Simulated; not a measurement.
# Be3N2 (P6_3/mmc): H_i (bond centre, by N), q = +1, part 2 of 2

One charge state (+1) of a hydrogen interstitial in Be3N2 (P6_3/mmc), run in a cell of 120 host atoms with 1 H put in.

Plane-wave PAW DFT, PBEsol; relaxation and single points of a defect supercell at fixed charge in a uniform background.

So far: The structure; Geometry, PBEsol.

### Step 3. Single point on the relaxed structure

Level of this step: plane-wave PAW DFT, PBEsol; single point of a charged defect supercell on the structure relaxed with PBEsol.

Defect states can disperse in a cell of this size, so the energy is taken again at a 2×2×2 shifted mesh, on the relaxed structure. This run also reports how far each state near the gap is spread.

The sampling is now a 2×2×2 shifted mesh.

Contents of qp1.point/input.yaml:

```yaml
crystal:
  checkpoint: "../qp1.relax.run"
  host: checkpoint
total_charge: 1
basis:
  ecutwfc: 420
  xc_grid: 2
hamiltonian:
  xc: pbesol
kpoints:
  mp_grid: { grid: [2, 2, 2], shift: [0.5, 0.5, 0.5] }
scf:
  occupations: { method: fermi_dirac, width: 0.01 }
  max_iter: 60
output:
  forces: true
  eigenvalues: true
  charged_corrections:
    epsilon: [4.54, 4.54, 5.47]
    static_epsilon: [11.71, 11.71, 32.82]
    defect_position: [0.5, 0.583333, 0.539243]
  eigenstates: { localisation: true }
  populations: true
  band_densities: [{ bands: [v1, v1] }, { bands: [c1, c1] }]
  write_density: true
  write_potential: true
  volumetric_format: npy
  elf: true
checkpoint:
  read: "../qp1.relax.run"
  write: "../qp1.point.run"
  compress: false
  write_wavefunctions: false
  write_every: 100000
```

Command:

```console
dft run input.yaml --threads 4 --pin off --max-ram 7536MiB --backend cpu --events-out ev --progress --plain --runs-dir out
```

Numbers of over 12 decimals in the logs are rounded to 6 here.

The log of the run:

```text
[...]
crystal.checkpoint: the structure is that of <dir>, a `relax` run, at its step 10: its result, under pbesol at a charge of 1 e; 121 atoms read, 0 with a starting moment; crystal.structure_sha256 for this input is
[...]
Crystal: 121 atoms, lattice volume = 812.349 Å³
Basis set: ecut = 420 eV, 15933 PW (Γ), exchange–correlation on 144×144×144 points (8 copies of the dense FFT grid, shifted against one another)
Bands: 313, of which v1, the nominal top of the filled ones, is band 192 counted from 1 (191 counted from 0)
Symmetry: 1 space group operations
[...]
k-points: 4 of 8 (time reversal used)
[...]
iter 1 solved again at ethr=1.06e-7 eV; its pass at ethr=3.10e-3 eV (dr2=4.06e-4 eV) is discarded
[...]
SCF iter   6: F=-24830.383434 eV  HF=-24830.383434 eV  |F-HF|=4.73e-10  |Δ(HF+E_count)|=   1.21e-9  Δρ=2.95e-7  dr2=7.05e-10  ethr=1.72e-12  ⟨swp⟩=19.0  Hψ=9135  notcnv=0
SCF 1 converged in 6 iterations: F = -24830.383434 eV  dr2 = 7.05e-10
[...]
SCF converged after 6 iterations
Free energy (F): -24830.383434 eV
[...]
Internal energy: -24830.383434 eV  (E = F + TS)
E sigma→0 (E₀):  -24830.383434 eV
Fermi energy:    9.774666 eV
[...]
--- Forces (eV/Å), atoms counted from 1 ---
  atom   1  Be    -0.00025539    -0.00599494    -0.00093810
  atom   2  Be     0.00000503    -0.00726815    -0.00324795
  [... 3 atoms left out ...]
  atom   6  Be     0.00050467     0.00321338     0.00355776
  [... 35 atoms left out ...]
  atom  42  Be    -0.00087638    -0.00218854    -0.00113765
  [... 11 atoms left out ...]
  atom  54  N      0.00240717     0.00115805     0.00100526
  [... 39 atoms left out ...]
  atom  94  Be     0.00216707     0.00125175    -0.00267541
  atom  95  Be    -0.00065599     0.00233421    -0.00123598
  [... 5 atoms left out ...]
  atom 101  Be     0.00027177    -0.00323049    -0.00167440
  [... 10 atoms left out ...]
  atom 112  N     -0.00102340     0.00199110    -0.00525223
  atom 113  N      0.00132319    -0.00022287     0.00178423
  [... 4 atoms left out ...]
  atom 118  N     -0.00182208     0.00549422    -0.00264089
  [... 2 atoms left out ...]
  atom 121  H      0.00071739     0.00153619     0.00758207
  max |Σ_I F_I| component: 2.45e-5 eV/Å
[...]
F Makov-Payne    = n/a  (the rows are of the electrons' constant alone; dft place-levels tells what screens the charge)
[...]
--- Band table (eV) ---
[...]
[... further k-points left out ...]
--- Löwdin populations: 121 sites ---
  site symbol       q [e]
     0     Be      0.5191
     1     Be      0.5190
  [... 3 atoms left out ...]
     5     Be      0.5067
  [... 35 atoms left out ...]
    41     Be      0.5165
  [... 11 atoms left out ...]
    53      N      6.7912
  [... 39 atoms left out ...]
    93     Be      0.5068
    94     Be      0.5068
  [... 5 atoms left out ...]
   100     Be      0.5165
  [... 10 atoms left out ...]
   111      N      6.4756
   112      N      6.7912
  [... 4 atoms left out ...]
   117      N      6.8362
  [... 2 atoms left out ...]
   120      H      0.8292
  spilling = 0.048538 (of n_electrons = 384.000000)
--- Band densities, each state counted as filled ---
  window                                       electrons  max residual (eV)  cut levels
  bands: [v1, v1]                               2.000000             3.4e-9           0
  bands: [c1, c1]                               2.000000             7.7e-6           0
```

Elapsed: 1.8 min, on 4 threads of Arm Neoverse V2, shared host; peak memory 4.7 GiB.

Under PBEsol at a 2×2×2 shifted mesh the largest force component on this structure is 0.01 eV/Å.

From eigenstates.tsv, first k-point; energies on the run's zero. The participation number counts the atoms that a state is spread over, of 121; bands count from 0.

```csv
spin,band,energy (eV),occupation,participation,largest share on,share
both,186,7.215,2.00,61.1,N52,0.03
both,187,7.345,2.00,53.1,N120,0.04
both,188,7.385,2.00,60.6,N26,0.04
both,189,7.418,2.00,59.4,N86,0.03
both,190,7.425,2.00,56.9,N30,0.05
both,191,7.717,2.00,63.7,N119,0.02
both,192,12.139,0.00,81.0,Be103,0.03
both,193,12.314,0.00,91.4,Be48,0.02
both,194,12.333,0.00,85.5,Be107,0.02
both,195,12.780,0.00,75.0,Be103,0.04
both,196,12.857,0.00,92.3,Be47,0.02
```

Under PBEsol at the first k-point of a 2×2×2 shifted mesh, the highest filled state is spread over 64 of 121 atoms, and the lowest empty one, 4.42 eV above it, is spread over 81 of 121 atoms.

Valence electrons by atom (Löwdin), nearest atoms first, with the excess over far atoms of the same element, which can also hold differences between inequivalent host sites (the log counts sites from 0):

```csv
atom,distance from the centre (Å),electrons,excess
N112,0.93,6.476,-0.349
H121,1.00,0.829,-
Be94,1.10,0.507,-0.012
Be42,1.84,0.516,-0.003
Be101,1.85,0.516,-0.003
N118,2.20,6.836,0.012
N54,2.21,6.791,-0.033
N113,2.21,6.791,-0.033
```

Smooth density of the highest filled band in the bc plane at fractional x = 0.500, through the centre, with atoms of Be and N and H within 0.45 Å of it.

Ten steps, logarithmic in the rise over the least value, from '0' (0.00 × 1e-2 Å⁻³) to '9' (3.62 × 1e-2 Å⁻³), each cell a mean:
```
5753000000146878630010001367
1321000000024424320000000232
0000000000001000000111000000
0123112200000002331233100000
1457556410012224675675200111
2579999620013325799996301123
2568788520012114798885200122
0244344310000002454343100011
0011011100000000221011000000
0111000000001001100000000111
2542000000024424310000000245
7753000000146777520000001468
5752000000146767520000001356
1321000000123323310000001232
0000000000011000000000000000
0000001220222000000012202320
1110002563665201100025636652
2321004798986423210047999864
1221003687886412210036878764
0100002452454201100024424432
0000000110111000000001101110
0110000000011001100000000111
3542000000134424310000001345
7863000000147878630000001478
```
Columns run along b (9.8 Å), rows up along c (9.7 Å). Atoms in or near the plane, at fractional coordinates: Be at (0.33, 0.08), Be at (0.17, 0.58), Be at (0.17, 0.92), Be at (0.33, 0.42), Be at (0.00, 0.25), Be at (0.00, 0.75), N at (0.00, 0.00), N at (0.00, 0.50), N at (0.34, 0.25), N at (0.17, 0.75), Be at (0.84, 0.08), Be at (0.69, 0.58), Be at (0.67, 0.92), Be at (0.84, 0.42) and more.

Smooth density of the lowest empty band in the bc plane at fractional x = 0.500, through the centre, with atoms of Be and N and H within 0.45 Å of it.

Values in units of 1e-2 Å⁻³, 13 rows by 16 columns, each cell a mean:
```
0.2 0.0 0.1 0.1 0.0 0.1 0.1 1.9 3.1 0.3 0.2 0.4 0.9 1.0 0.6 0.2
0.0 0.0 0.0 0.0 0.0 0.2 0.4 0.7 0.8 0.7 0.3 0.8 1.5 1.3 0.9 0.3
0.1 0.0 0.2 0.1 0.0 0.1 0.3 0.6 0.8 0.7 0.6 0.5 0.6 0.5 0.3 0.2
0.1 0.0 0.2 0.1 0.0 0.0 0.2 1.0 1.4 0.4 0.4 0.3 0.2 0.2 0.2 0.1
0.0 0.0 0.0 0.0 0.0 0.2 0.6 1.6 2.1 1.1 0.4 0.7 1.5 1.3 0.9 0.3
0.2 0.0 0.1 0.1 0.1 0.2 0.2 1.3 2.3 0.4 0.8 0.6 1.7 1.6 0.8 0.2
0.4 0.2 0.6 0.6 0.2 0.1 0.2 3.5 5.7 0.6 0.3 0.1 0.3 0.5 0.2 0.4
0.1 0.6 1.3 1.5 1.2 0.3 0.5 0.4 0.5 0.3 0.3 0.1 0.0 0.0 0.0 0.1
0.2 0.5 0.8 1.0 0.8 0.2 0.6 1.5 1.7 0.8 0.2 0.0 0.0 0.0 0.0 0.0
0.1 0.1 0.1 0.1 0.3 0.4 0.4 0.8 1.1 0.2 0.0 0.0 0.0 0.2 0.0 0.0
0.2 0.4 0.5 0.6 0.6 0.2 0.6 1.8 2.2 0.8 0.2 0.0 0.0 0.1 0.0 0.0
0.1 0.6 1.1 1.3 1.2 0.3 0.7 0.7 0.7 0.6 0.4 0.1 0.0 0.0 0.0 0.0
0.3 0.2 0.7 0.7 0.4 0.1 0.2 2.2 3.6 0.4 0.2 0.1 0.1 0.2 0.1 0.3
```
Columns run along b (9.8 Å), rows up along c (9.7 Å). Atoms in or near the plane, at fractional coordinates: Be at (0.33, 0.08), Be at (0.17, 0.58), Be at (0.17, 0.92), Be at (0.33, 0.42), Be at (0.00, 0.25), Be at (0.00, 0.75), N at (0.00, 0.00), N at (0.00, 0.50), N at (0.34, 0.25), N at (0.17, 0.75), Be at (0.84, 0.08), Be at (0.69, 0.58), Be at (0.67, 0.92), Be at (0.84, 0.42) and more.

Electrostatic potential energy in the bc plane at fractional x = 0.500, through the centre, with atoms of Be and N and H within 0.45 Å of it. With pseudopotentials it is smooth inside the atoms' cores, unlike the true potential.

Ten even steps from '0' (-48 eV) to '9' (12 eV), each cell a mean:
```
0477447899996103774468999972
7884115899999657851148999998
9986336999999989873368999999
8998778999998657887789999999
5787447999996314874479999986
1474004999997324740049999962
2585116999998767851169999973
7898678999999889987689999987
9997557999999758986568999999
9985125899998416873137999999
3685226899998536874247999985
0278678888896102887678888960
1489999864586103899998645772
7899999730378667999998412688
9999999852479999999998523799
8999999987899989999999877899
5799999963588657999999635886
1489999820166314899998201673
2489999830277324899998302773
6899999986788767999999867887
9999999875689999999999756899
9999999731379999999998412699
3699999741378657999998413785
0279888876786103898888767860
```
Columns run along b (9.8 Å; values clipped at the 3rd and 97th percentile), rows up along c (9.7 Å). Atoms in or near the plane, at fractional coordinates: Be at (0.33, 0.08), Be at (0.17, 0.58), Be at (0.17, 0.92), Be at (0.33, 0.42), Be at (0.00, 0.25), Be at (0.00, 0.75), N at (0.00, 0.00), N at (0.00, 0.50), N at (0.34, 0.25), N at (0.17, 0.75), Be at (0.84, 0.08), Be at (0.69, 0.58), Be at (0.67, 0.92), Be at (0.84, 0.42) and more.

From the caveats of place-levels on the PBEsol run of this state at a 2×2×2 shifted mesh, each cut to its opening words:

- charge +1: it parts from the run at its places by a charge that spreads by about 4.6 Å along one vector (1.7 Å or more is wide), by its potential at epsilon [4.54, 4.54, [...]
- charge +1: its displacements don't fall off away from the defect: farther atoms stand 0.016 Å off the host's places

### Step 4. Results

| Quantity | Value |
| --- | --- |
| charge | +1 |
| total moment | none, the run has no spin polarisation |
| energy gained in the first finished relaxation of this state as set up | 10.14 eV, from the start as set up |
| largest displacement from the places given at the start | 1.00 Å |
| neighbours of H121 | N 1.04, Be 1.79, Be 1.84, Be 1.84, Be 1.84, N 2.19, N 2.19, N 2.19 Å |
| highest filled state at the first k-point | spread over 64 of 121 atoms |
| lowest empty state at the first k-point | 4.42 eV above it, spread over 81 of 121 atoms |

**Reading.** At charge +1 the cell relaxes by 10.14 eV from its start (a figure that depends in part on that start) in its first finished relaxation; after the last one (PBEsol) atoms stand up to 1.00 Å from the places given at the start; at the first k-point the highest filled state is spread over 64 of 121 atoms and the lowest empty one lies 4.42 eV above it. place-levels (PBEsol) holds charge +1 at 0 μB, and puts (+1/0) at 3.22 eV (no change of the lowest state) above the valence top, with a gap of 3.25 eV. The energy fell by 10.138 eV from the randomly displaced start; against the sites as typed, H121 ends farthest off, by 1.00 Å, once the mean shift is taken out. H121 ends 1.00 Å from where it was put, so the defect's name tells the start alone. Against a neutral run at the same places, place-levels reads the difference in charge as wide (4.58 Å where it is widest against the cell, wide from 1.68 Å); the carrier so read can be that of either run. Keep in mind: PBEsol makes the gap too small and tends to spread out bound carriers.

[Logs are printed without paths, hosts, clocks, repeated set-up lines and the standing remarks that a program may print on its own settings, such as how far it seeks lower states.]

[Hosts, paths, dates, database ids (printed as entryN), source tags and the programs' standing remarks are cut or masked in the printed files.]

[A defect's name tells the site on which it was built; relaxed atoms can leave that site.]

[For some hosts the program warned that the k-mesh of the response run may be too coarse for force constants and the static dielectric constant; such warnings are not shown here.]
